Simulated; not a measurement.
**ZrO2 (Fm-3m): refractive index against wavelength**

The refractive index of ZrO2 (Fm-3m) below the direct gap (3.84 eV on the mesh) is read from one computed spectrum, n = √(Re ε).

Cell: a, b, c = 3.585, 3.585, 3.585 Å (primitive vectors), 3 atoms.

Method: PBE, independent particles, k-mesh 12×12×12 with interpolation inside its cells, Gaussian parameter 0.15 eV.

Launch of the response step: `dft run input.yaml --threads 4 --pin off --max-ram 8192MiB --backend cpu --events-out ev --progress --plain --runs-dir out`. The run took 6 s, on 4 threads of Arm Neoverse V1, with other jobs on the host.

```
wavelength (nm)  photon energy E (eV)       n
           1310                 0.946  2.4468
           1064                 1.165  2.4561
            850                 1.459  2.4721
            700                 1.771  2.4941
            633                 1.959  2.5102
            532                 2.331       ?
            450                 2.755  2.6118
```

In the single-oscillator model n² − 1 = E₀E_d/(E₀² − E²), so 1/(n² − 1) = E₀/E_d − E²/(E₀E_d) is linear in E².

Working, on the rows shown:

| x = E² (eV²) | y = 1/(n² − 1) |
| --- | --- |
| 0.895757 | 0.200528 |
| 1.35784 | 0.198711 |
| 2.12762 | 0.195646 |
| 3.13716 | 0.191551 |
| 3.83641 | 0.18864 |
| 7.59115 | 0.171777 |

Means: x̄ = 3.1577, ȳ = 0.19114. Σ(x − x̄)(y − ȳ) = -0.1271, Σ(x − x̄)² = 29.53. Slope = -0.1271 / 29.53 = -0.004302; intercept = ȳ − slope · x̄ = 0.20473. Turned back into n, the line misses the rows shown by at most 0.0023.

Q: Predict the last column of the withheld row from the fit.

A: At x = 5.4314 the line gives y = 0.18136, that is 2.5522. The run gave 2.5499, so the interpolation is off by 0.0023, 1.4 % of the range in the table.

Refitted with all rows, the slope is -0.00428 and the intercept 0.2047. These give E₀ = √(intercept/−slope) = 6.92 eV and E_d = E₀/intercept = 33.8 eV; E₀ is 1.8 times the direct gap. The electronic limit at long wavelengths, without lattice vibrations, is n = √(1 + 1/intercept) = 2.426. The cell comes from an older database entry, whose edges can be off by a per cent or so. Excitons are left out and so are local fields; PBE gaps are as a rule too small. Spin-orbit coupling is left out.

[Logs are printed without paths, hosts, clocks, repeated set-up lines and the standing remarks that a program may print on its own settings, such as how far it seeks lower states.]
